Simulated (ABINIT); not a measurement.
Two runs on PtSe2 (P-3m1).

```cif
data_structure
_symmetry_space_group_name_H-M 'P 1'
_symmetry_Int_Tables_number 1
_cell_length_a 3.7173
_cell_length_b 3.7173
_cell_length_c 5.8201
_cell_angle_alpha 90.000
_cell_angle_beta 90.000
_cell_angle_gamma 120.000
_cell_volume 69.65
loop_
_atom_site_label
_atom_site_type_symbol
_atom_site_fract_x
_atom_site_fract_y
_atom_site_fract_z
_atom_site_occupancy
Pt1 Pt 0.00000 0.00000 0.00000 1
Se2 Se 0.66667 0.33333 0.77461 1
Se3 Se 0.33333 0.66667 0.22539 1
```

The cell and positions are those that the Materials Project relaxed with its own functionals (PBE, PBE+U or r2SCAN), kept fixed. Spin-orbit coupling is left out unless a run names it.

The first (ABINIT, G0W0 on LDA, norm-conserving files, 3×3×2 mesh, 128 bands, screening to 106.1 eV, Godby-Needs plasmon pole) moved the gap on the mesh from 0.68 eV to 1.27 eV.

Question: What gap does the second give (ABINIT, evGW on LDA, norm-conserving files, 3×3×2 mesh, 128 bands, screening to 106.1 eV, Godby-Needs plasmon pole, carried to self-consistency)?

1.42 eV, that is +0.14 eV from the first. Updating W too weakens the screening and widens the gap further.

A denser mesh or path gives a starting gap of 0.52 eV: the GW mesh misses a band edge, so its gaps are not the fundamental one.

The 3×3×2 mesh is coarse for this cell, which bears on the long-range parts of exchange and screening.

Measured cost of this study's runs, whether or not they are used above (ABINIT, LDA, PtSe2, 3 atoms, cutoff 48 Ha), on shared hosts:

| run | k-mesh | bands | screening cutoff | frequencies | hardware | runs | wall time |
| --- | --- | --- | --- | --- | --- | --- | --- |
| SCF | 6×6×4 | – | – | – | 8 MPI ranks of Arm Neoverse V2 | 1 | 43 s |
| states at fixed density | 3×3×2 | 140 | – | – | 6 MPI ranks of Arm Neoverse V2 | 1 | 35 s |
| screening | 3×3×2 | 128 | 3.9 Ha | plasmon pole | 8 MPI ranks of Arm Neoverse V2 | 1 | 20 s |
| G0W0 self-energy | 3×3×2 | 128 | 3.9 Ha | plasmon pole | 8 MPI ranks of Arm Neoverse V2 | 1 | 6.8 s |
| screening, one cycle | 3×3×2 | 128 | 3.9 Ha | plasmon pole | 8 MPI ranks of Arm Neoverse V2 | 4 | 11 to 12 s each |
| evGW self-energy, one cycle | 3×3×2 | 128 | 3.9 Ha | plasmon pole | 8 MPI ranks of Arm Neoverse V2 | 2 | 27 s each |

Each time is that of one step. Some steps read the files of earlier runs, which need not all be listed here.

[Paths, hosts, dates, memory and timing lines, banners, echoed tables and standing remarks are left out of the program output.]

[Logs are printed without paths, hosts, clocks, repeated set-up lines and the standing remarks that a program may print on its own settings, such as how far it seeks lower states.]

[Runs of the session that timed out or met a known fault of the program may be left out.]

[Hosts, paths, dates, database ids (printed as entryN), source tags and the programs' standing remarks are cut or masked in the printed files.]

[G0W0 gaps are taken among the corrected bands and points alone; a level outside them can change the order at an edge.]

[Where the unnamed code stands beside ABINIT at settings called matched, ABINIT's density can come from a denser mesh and the files from another edition; pairs whose starting gaps differed by over 0.03 eV were left out, so agreement reads better than it is.]
